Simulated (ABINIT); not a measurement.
## Beyond one shot: PbBrCl (P4/nmm)

How far does self-consistency move the gap of PbBrCl (P4/nmm)?

Calculated with ABINIT 10.8.3; LDA and many-body steps on it, plane waves.

## Step 1: The starting structure

The structure is tetragonal, space group P4/nmm (No. 129). Conventional cell: a = 4.703 Å, b = 4.703 Å, c = 7.902 Å, α = 90.00°, β = 90.00°, γ = 90.00°. Nearest to Pb lie 4 Cl at 2.99 Å and 5 Br at 3.18 to 3.48 Å. Nearest to Br lie 5 Pb at 3.18 to 3.48 Å. Cl has 4 Pb at 2.99 Å nearest. Farther neighbours and most contacts between anions are not listed.

Coordinates:

```cif
data_structure
_symmetry_space_group_name_H-M 'P4/nmm:1'
_symmetry_Int_Tables_number 129
_cell_length_a 4.7031
_cell_length_b 4.7031
_cell_length_c 7.9024
_cell_angle_alpha 90.000
_cell_angle_beta 90.000
_cell_angle_gamma 90.000
_cell_volume 174.79
loop_
_atom_site_label
_atom_site_type_symbol
_atom_site_symmetry_multiplicity
_atom_site_Wyckoff_symbol
_atom_site_fract_x
_atom_site_fract_y
_atom_site_fract_z
_atom_site_occupancy
Pb1 Pb 2 c 0.50000 0.00000 0.76694 1
Br1 Br 2 c 0.00000 0.50000 0.63517 1
Cl1 Cl 2 a 0.00000 0.00000 0.00000 1
```

The cell and positions are those that the Materials Project relaxed with its own functionals (PBE, PBE+U or r2SCAN), kept fixed. Spin-orbit coupling is left out unless a step names it.

## Step 2: Empty states on the mesh, 2×2×1 mesh, 177 bands

This step: ABINIT 10.8.3; DFT, LDA, plane waves, norm-conserving pseudopotentials.

The sums over transitions need many empty states on a uniform mesh; this step solves for them.

Input file run.abi:

```
acell 3*1.0 Angstrom
rprim 
  4.703055000000 0.000000000000 0.000000000000
  0.000000000000 4.703055000000 0.000000000000
  0.000000000000 0.000000000000 7.902407000000
ntypat 3
znucl 82 35 17
natom 6
typat 1 1 2 2 3 3
xred 
  0.500000000000 0.000000000000 0.766938000000
  0.000000000000 0.500000000000 0.233062000000
  0.000000000000 0.500000000000 0.635174000000
  0.500000000000 0.000000000000 0.364826000000
  0.000000000000 0.000000000000 0.000000000000
  0.500000000000 0.500000000000 0.000000000000
pp_dirpath "pseudos"
pseudos "Pb.upf, Br.upf, Cl.upf"
ecut 34
ngkpt 2 2 1
nshiftk 1
shiftk 0 0 0
kptopt 1
chksymbreak 0
iscf -2
irdden 1
istwfk *1
nband 177
nbdbuf 16
tolwfr 1e-09
nstep 60
prtvol 0
indata_prefix "in"
outdata_prefix "out"
tmpdata_prefix "tmp"
```

Started as:

```bash
> OMP_NUM_THREADS=1 mpirun -n 3 abinit run.abi > log
```

Numbers of over 12 decimals in the logs are rounded to 6 here.

What it wrote:

```text
.Version 10.8.3 of ABINIT. v10.8.2 released Aug 2026.

 Symmetries : space group P4/n m m (#129); Bravais tP (primitive tetrag.)
[... echo of the input left out ...]
== DATASET  1 ==================================================================
-   mpi_nproc: 3, omp_nthreads: 1 (-1 if OMP is not activated)

--- !DatasetInfo
iteration_state: {dtset: 1, }
dimensions: {natom: 6, nkpt: 3, mband: 177, nsppol: 1, nspinor: 1, nspden: 1, mpw: 11227, }
cutoff_energies: {ecut:  34.0, pawecutdg:  -1.0, }
[...]
1.51858    1.51858    1.52450    1.53136    1.53174    1.53383    1.53383    1.53385
   1.55180    1.55576    1.61368    1.61368    1.61631    1.61631    1.63602    1.67408
   1.67762
 prteigrs : prtvol=0 or 1, do not print more k-points.

== END DATASET(S) ==============================================================
================================================================================

 -outvars: echo values of variables after computation  --------
            nband         177
             nkpt           3
          spgroup         129
 [... the other variables as echoed above ...]

 Calculation completed.
```

Elapsed: 96 s, on 3 MPI ranks of Arm Neoverse V1, shared host; peak memory 0.41 GiB.

Numbers from this step:

```
gap                                                           : 3.637 eV
k of the valence top                                          : 0.5, 0.5, 0
k of the conduction bottom                                    : 0.5, 0, 0
least direct gap                                              : 3.748 eV
k points computed                                             : 3
lowest point of the top converged band, above the valence top : 38.85 eV
```

On this mesh the gap is 3.637 eV.

The density comes from a self-consistent run that is not shown.

## Step 3: Screening, 2×2×1 mesh, 161 bands, screening to 106.1 eV

The RPA dielectric matrix is built and inverted for each q.

This step: RPA screening on LDA, plane waves, norm-conserving pseudopotentials.

Edit run.abi of step 2 so:

```diff
@@ -24,10 +24,11 @@
 chksymbreak 0
-iscf -2
-irdden 1
 istwfk *1
-nband 177
-nbdbuf 16
-tolwfr 1e-09
-nstep 60
-prtvol 0
+occopt 1
+irdwfk 1
+optdriver 3
+nband 161
+ecuteps 3.9
+inclvkb 2
+awtr 1
+symchi 1
 indata_prefix "in"
```

Started as:

```bash
> OMP_NUM_THREADS=1 mpirun -n 4 abinit run.abi > log
```

What it wrote:

```text
.Version 10.8.3 of ABINIT. v10.8.2 released Aug 2026.

 Symmetries : space group P4/n m m (#129); Bravais tP (primitive tetrag.)
[... echo of the input left out ...]
== DATASET  1 ==================================================================
-   mpi_nproc: 4, omp_nthreads: 1 (-1 if OMP is not activated)

--- !DatasetInfo
iteration_state: {dtset: 1, }
dimensions: {natom: 6, nkpt: 3, mband: 161, nsppol: 1, nspinor: 1, nspden: 1, mpw: 11227, }
cutoff_energies: {ecut:  34.0, pawecutdg:  -1.0, }
electrons: {nelect:   9.20000000E+01, charge:   0.00000000E+00, occopt:   1.00000000E+00, tsmear:   1.00000000E-02, }

 SCREENING: Calculation of the susceptibility and dielectric matrices

 Based on a program developped by R.W. Godby, V. Olevano, G. Onida, and L. Reining.
 Incorporated in ABINIT by V. Olevano, G.-M. Rignanese, and M. Torrent.
.Using double precision arithmetic ; gwpc =  8

[... cell and pseudopotentials left out ...]
--------------------------------------------------------------------------------

 ==== K-mesh for the wavefunctions ====
 Number of points in the irreducible wedge :     3
[... list of points left out ...]
 Together with 16 symmetry operations and time-reversal symmetry
 yields     4 points in the full Brillouin Zone.

 ==== Q-mesh for the screening function ====
 Number of points in the irreducible wedge :     3
[... list of points left out ...]
 Together with 16 symmetry operations and time-reversal symmetry
 yields     4 points in the full Brillouin Zone.

 setmesh: FFT mesh size selected  =    32x   32x   54
          total number of points  =        55296

 vcoul_init : cutoff-mode = AUXILIARY_FUNCTION
 q-points for optical limit:   1
     1)      0.000010    0.000020    0.000030

- screening: taking advantage of time-reversal symmetry
- Maximum band index for partially occupied states nbvw = 46
- Remaining bands to be divided among processors   nbcw = 115
- Number of bands treated by each node ~28

 Number of electrons calculated from density =   92.0000; Expected =   92.0000
 average of density, n =  0.077996
 r_s =    1.4519
 omega_plasma =   26.9396 [eV]

 calculating chi0 at frequencies [eV] :
  1    0.000000E+00    0.000000E+00
  2    0.000000E+00    2.693962E+01

--------------------------------------------------------------------------------
  q-point number  1        q = ( 0.000000, 0.000000, 0.000000) [r.l.u.]
--------------------------------------------------------------------------------
[... chi0 elements left out ...]
 For q-point:  0.000010 0.000020 0.000030
  dielectric constant =   5.9135
  dielectric constant without local fields =   6.8124

  Average fulfillment of the sum rule on Im[epsilon] for q-point    1 :     49.03  [%]
[... wings left out ...]
  q-point number  2        q = ( 0.500000, 0.000000, 0.000000) [r.l.u.]
--------------------------------------------------------------------------------
[... chi0 elements left out ...]
  Average fulfillment of the sum rule on Im[epsilon] for q-point    2 :     52.30  [%]

 [... 1 further q-points ...]
```

It took 57 s on 4 MPI ranks; peak memory 1.5 GiB.

Numbers from this step:

| Item | Value |
| --- | --- |
| ε∞ with local fields, on this mesh, along the program's q direction | 5.913 |
| the same without local fields | 6.812 |
| plasma frequency | 26.94 eV |
| plane waves in the screening matrix | 417 |

Local fields lower ε∞ by 13 %. On a Γ-centred mesh this coarse the value itself is usually too large, while a short band sum pulls it down.

## Step 4: G0W0

The self-energy is evaluated for the states that the input lists, and the levels follow from it, in one-shot runs by the linearised quasiparticle equation.

This step: G0W0 on LDA, plane waves, norm-conserving pseudopotentials.

Edit run.abi of step 3 so:

```diff
@@ -27,8 +27,19 @@
 irdwfk 1
-optdriver 3
+optdriver 4
 nband 161
+gwcalctyp 0
+ecutsigx 34
+symsigma 1
+nkptgw 3
+kptgw 
+  0.5000000000 0.5000000000 0.0000000000
+  0.5000000000 0.0000000000 0.0000000000
+  0.0000000000 0.0000000000 0.0000000000
+bdgw 
+  45 48
+  45 48
+  44 49
 ecuteps 3.9
-inclvkb 2
-awtr 1
-symchi 1
+irdscr 1
+ppmodel 1
 indata_prefix "in"
```

What it wrote:

```text
.Version 10.8.3 of ABINIT. v10.8.2 released Aug 2026.

 Symmetries : space group P4/n m m (#129); Bravais tP (primitive tetrag.)
[... echo of the input left out ...]
== DATASET  1 ==================================================================
-   mpi_nproc: 4, omp_nthreads: 1 (-1 if OMP is not activated)

--- !DatasetInfo
iteration_state: {dtset: 1, }
dimensions: {natom: 6, nkpt: 3, mband: 161, nsppol: 1, nspinor: 1, nspden: 1, mpw: 11227, }
cutoff_energies: {ecut:  34.0, pawecutdg:  -1.0, }
electrons: {nelect:   9.20000000E+01, charge:   0.00000000E+00, occopt:   1.00000000E+00, tsmear:   1.00000000E-02, }

 SIGMA: Calculation of the GW corrections

 Based on a program developped by R.W. Godby, V. Olevano, G. Onida, and L. Reining.
 Incorporated in ABINIT by V. Olevano, G.-M. Rignanese, and M. Torrent.
.Using double precision arithmetic ; gwpc =  8

[... cell and pseudopotentials left out ...]
--------------------------------------------------------------------------------

 ==== K-mesh for the wavefunctions ====
 Number of points in the irreducible wedge :     3
[... list of points left out ...]
 Together with 16 symmetry operations and time-reversal symmetry
 yields     4 points in the full Brillouin Zone.

 ==== Q-mesh for screening function ====
 Number of points in the irreducible wedge :     3
[... list of points left out ...]
 Together with 16 symmetry operations and time-reversal symmetry
 yields     4 points in the full Brillouin Zone.

 vcoul_init : cutoff-mode = AUXILIARY_FUNCTION
 q-points for optical limit:   1
     1)      0.000010    0.000020    0.000030
 setmesh: FFT mesh size selected  =    48x   48x   80
          total number of points  =       184320

 Number of electrons calculated from density =   92.0000; Expected =   92.0000
 average of density, n =  0.077996
 r_s =    1.4519
 omega_plasma =   26.9396 [eV]

 === KS Band Gaps ===
  >>>> For spin  1
   Minimum direct gap =   3.7480 [eV], located at k-point      :   0.5000  0.0000  0.0000
   Fundamental gap    =   3.6374 [eV], Top of valence bands at :   0.5000  0.5000  0.0000
                                       Bottom of conduction at :   0.5000  0.0000  0.0000
 SIGMA fundamental parameters:
 PLASMON POLE MODEL  1
 number of plane-waves for SigmaX                11227
 number of plane-waves for SigmaC and W            417
 number of plane-waves for wavefunctions         11227
 number of bands                                   161
 number of independent spin polarizations            1
 number of spinorial components                      1
 number of k-points in IBZ                           3
 number of q-points in IBZ                           3
 number of symmetry operations                      16
 number of k-points in BZ                            4
 number of q-points in BZ                            4
 number of frequencies for dSigma/dE                 9
 frequency step for dSigma/dE [eV]                0.25
 number of omega for Sigma on real axis              0
 max omega for Sigma on real axis  [eV]           0.00
 zcut for avoiding poles [eV]                     0.10

 EPSILON^-1 parameters (SCR file):
 dimension of the eps^-1 matrix on file            417
 dimension of the eps^-1 matrix used               417
 number of plane-waves for wavefunctions         11227
 number of bands                                   161
 number of q-points in IBZ                           3
 number of frequencies                               2
 number of real frequencies                          1
 number of imag frequencies                          1

 matrix elements of self-energy operator (all in [eV])

 Perturbative Calculation

--- !SelfEnergy_ee
iteration_state: {dtset: 1, }
kpoint     : [   0.500,    0.500,    0.000, ]
spin       : 1
KS_gap     :    4.315
QP_gap     :    6.150
Delta_QP_KS:    1.835
data: !SigmaeeData |
     Band     E0 <VxcDFT>   SigX SigC(E0)      Z dSigC/dE  Sig(E)    E-E0       E
       45   2.474 -15.003 -19.261   3.158   0.790  -0.266 -15.872  -0.869   1.605
       46   2.474 -15.003 -19.261   3.158   0.790  -0.266 -15.872  -0.869   1.605
       47   6.790 -12.424  -8.155  -3.087   0.816  -0.226 -11.459   0.965   7.755
       48   6.790 -12.424  -8.155  -3.087   0.816  -0.226 -11.459   0.965   7.755

--- !SelfEnergy_ee
iteration_state: {dtset: 1, }
kpoint     : [   0.500,    0.000,    0.000, ]
spin       : 1
KS_gap     :    3.748
QP_gap     :    5.418
Delta_QP_KS:    1.670
data: !SigmaeeData |
     Band     E0 <VxcDFT>   SigX SigC(E0)      Z dSigC/dE  Sig(E)    E-E0       E
       45   2.364 -14.808 -18.880   3.105   0.788  -0.270 -15.569  -0.761   1.603
       46   2.364 -14.808 -18.880   3.105   0.788  -0.270 -15.569  -0.761   1.603
[...]
--- !SelfEnergy_ee
iteration_state: {dtset: 1, }
kpoint     : [   0.000,    0.000,    0.000, ]
spin       : 1
KS_gap     :    4.347
QP_gap     :    6.138
Delta_QP_KS:    1.791
data: !SigmaeeData |
     Band     E0 <VxcDFT>   SigX SigC(E0)      Z dSigC/dE  Sig(E)    E-E0       E
[...]
47   6.410 -11.912  -7.579  -3.166   0.819  -0.221 -10.957   0.955   7.366
       48   6.504 -12.003  -7.677  -3.066   0.816  -0.225 -10.975   1.029   7.532
       49   6.504 -12.003  -7.677  -3.066   0.816  -0.225 -10.975   1.029   7.532

 New Fermi energy :        1.599215E-01 Ha ,    4.351685E+00 eV

 === QP Band Gaps ===
  >>>> For spin  1
   Minimum direct gap =   5.4181 [eV], located at k-point      :   0.5000  0.0000  0.0000
   Fundamental gap    =   5.4160 [eV], Top of valence bands at :   0.5000  0.5000  0.0000
                                       Bottom of conduction at :   0.5000  0.0000  0.0000

== END DATASET(S) ==============================================================
================================================================================

 -outvars: echo values of variables after computation  --------
           etotal      0.0000000000E+00
            nband         161
             nkpt           3
          spgroup         129
 [... the other variables as echoed above ...]

 Calculation completed.
```

Elapsed: 22 s, on 4 MPI ranks; peak memory 1.1 GiB; 87 s of CPU time.

Numbers from this step:

```
G0W0 gap on the points computed              : 5.416 eV
starting gap on the mesh                     : 3.637 eV
k of the valence top                         : 0.5, 0.5, 0
k of the conduction bottom                   : 0.5, 0, 0
Z at the valence top                         : 0.79
Z at the conduction bottom                   : 0.817
least direct G0W0 gap on the computed points : 5.418 eV
```

The gap on the mesh goes from 3.64 eV to 5.42 eV, a correction of +1.78 eV.

## Step 5: evGW0, cycle 1

This step: evGW0 on LDA, plane waves, norm-conserving pseudopotentials.

Edit run.abi of step 4 so:

```diff
@@ -29,3 +29,3 @@
 nband 161
-gwcalctyp 0
+gwcalctyp 10
 ecutsigx 34
@@ -34,9 +34,9 @@
 kptgw 
+  0.0000000000 0.0000000000 0.0000000000
+  0.5000000000 0.0000000000 0.0000000000
   0.5000000000 0.5000000000 0.0000000000
-  0.5000000000 0.0000000000 0.0000000000
-  0.0000000000 0.0000000000 0.0000000000
 bdgw 
-  45 48
-  45 48
-  44 49
+  33 52
+  33 52
+  33 52
 ecuteps 3.9
```

What it wrote:

```text
.Version 10.8.3 of ABINIT. v10.8.2 released Aug 2026.

 Symmetries : space group P4/n m m (#129); Bravais tP (primitive tetrag.)
[... echo of the input left out ...]
== DATASET  1 ==================================================================
-   mpi_nproc: 4, omp_nthreads: 1 (-1 if OMP is not activated)

--- !DatasetInfo
iteration_state: {dtset: 1, }
dimensions: {natom: 6, nkpt: 3, mband: 161, nsppol: 1, nspinor: 1, nspden: 1, mpw: 11227, }
cutoff_energies: {ecut:  34.0, pawecutdg:  -1.0, }
electrons: {nelect:   9.20000000E+01, charge:   0.00000000E+00, occopt:   1.00000000E+00, tsmear:   1.00000000E-02, }

 SIGMA: Calculation of the GW corrections

 Based on a program developped by R.W. Godby, V. Olevano, G. Onida, and L. Reining.
 Incorporated in ABINIT by V. Olevano, G.-M. Rignanese, and M. Torrent.
.Using double precision arithmetic ; gwpc =  8

[... cell and pseudopotentials left out ...]
--------------------------------------------------------------------------------

 ==== K-mesh for the wavefunctions ====
 Number of points in the irreducible wedge :     3
[... list of points left out ...]
 Together with 16 symmetry operations and time-reversal symmetry
 yields     4 points in the full Brillouin Zone.

 ==== Q-mesh for screening function ====
 Number of points in the irreducible wedge :     3
[... list of points left out ...]
 Together with 16 symmetry operations and time-reversal symmetry
 yields     4 points in the full Brillouin Zone.

 vcoul_init : cutoff-mode = AUXILIARY_FUNCTION
 q-points for optical limit:   1
     1)      0.000010    0.000020    0.000030
 setmesh: FFT mesh size selected  =    48x   48x   80
          total number of points  =       184320

 Number of electrons calculated from density =   92.0000; Expected =   92.0000
[...]
--- !SelfEnergy_ee
iteration_state: {dtset: 1, }
kpoint     : [   0.500,    0.000,    0.000, ]
spin       : 1
KS_gap     :    3.748
QP_gap     :    5.418
Delta_QP_KS:    1.670
data: !SigmaeeData |
     Band     E_DFT   <VxcDFT>   E(N-1)  <Hhartree>   SigX  SigC[E(N-1)]    Z     dSigC/dE  Sig[E(N)]  DeltaE  E(N)_pert E(N)_diago
[...]
--- !SelfEnergy_ee
iteration_state: {dtset: 1, }
kpoint     : [   0.500,    0.500,    0.000, ]
spin       : 1
KS_gap     :    4.315
QP_gap     :    6.150
Delta_QP_KS:    1.835
data: !SigmaeeData |
     Band     E_DFT   <VxcDFT>   E(N-1)  <Hhartree>   SigX  SigC[E(N-1)]    Z     dSigC/dE  Sig[E(N)]  DeltaE  E(N)_pert E(N)_diago
[...]
51     7.683   -12.919     7.683    20.602    -8.428    -3.182     0.807    -0.239   -11.862     1.057     8.740     8.992
       52     7.683   -12.919     7.683    20.602    -8.428    -3.182     0.807    -0.239   -11.862     1.057     8.740     8.992

 New Fermi energy :        1.621705E-01 Ha ,    4.412885E+00 eV

 === QP Band Gaps ===
  >>>> For spin  1
   Minimum direct gap =   5.8276 [eV], located at k-point      :   0.5000  0.0000  0.0000
   Fundamental gap    =   5.6245 [eV], Top of valence bands at :   0.5000  0.5000  0.0000
                                       Bottom of conduction at :   0.5000  0.0000  0.0000

 writing QP data on file : out_QPS

 Convergence of QP corrections
 >>>>> For spin  1 <<<<<
.  kptgw no:  1; Maximum DeltaE = (   0.000   0.000) for band index: 19
.  kptgw no:  2; Maximum DeltaE = (  -0.414   0.000) for band index: 19
.  kptgw no:  3; Maximum DeltaE = (  -0.635   0.001) for band index: 17

== END DATASET(S) ==============================================================
================================================================================

 -outvars: echo values of variables after computation  --------
           etotal      0.0000000000E+00
            nband         161
             nkpt           3
          spgroup         129
 [... the other variables as echoed above ...]

 Calculation completed.
```

It took 81 s on 4 MPI ranks; peak memory 1.9 GiB; 5.4 min of CPU time.

This step gave:

```
quasiparticle gap on the points computed              : 5.624 eV
gap of the density functional on the mesh             : 3.637 eV
k of the valence top                                  : 0.5, 0.5, 0
k of the conduction bottom                            : 0.5, 0, 0
Z at the valence top                                  : 0.79
Z at the conduction bottom                            : 0.817
least direct quasiparticle gap on the computed points : 5.827 eV
```

Against G0W0 in ABINIT (2×2×1 mesh, 161 bands, screening to 106.1 eV, Godby-Needs plasmon pole), the gap moves by +0.208 eV. This first cycle still uses the starting levels; it takes the full correction, at all points of the mesh, and its linearised value is 5.255 eV, which differs from the one-shot value, so the two runs differ in points or set-up as well.

(Part 1 of 3 ends here.)

[Paths, hosts, dates, memory and timing lines, banners, echoed tables and standing remarks are left out of the program output.]

[Logs are printed without paths, hosts, clocks, repeated set-up lines and the standing remarks that a program may print on its own settings, such as how far it seeks lower states.]

[Runs of the session that timed out or met a known fault of the program may be left out.]

[Hosts, paths, dates, database ids (printed as entryN), source tags and the programs' standing remarks are cut or masked in the printed files.]

[G0W0 gaps are taken among the corrected bands and points alone; a level outside them can change the order at an edge.]

[Where the unnamed code stands beside ABINIT at settings called matched, ABINIT's density can come from a denser mesh and the files from another edition; pairs whose starting gaps differed by over 0.03 eV were left out, so agreement reads better than it is.]
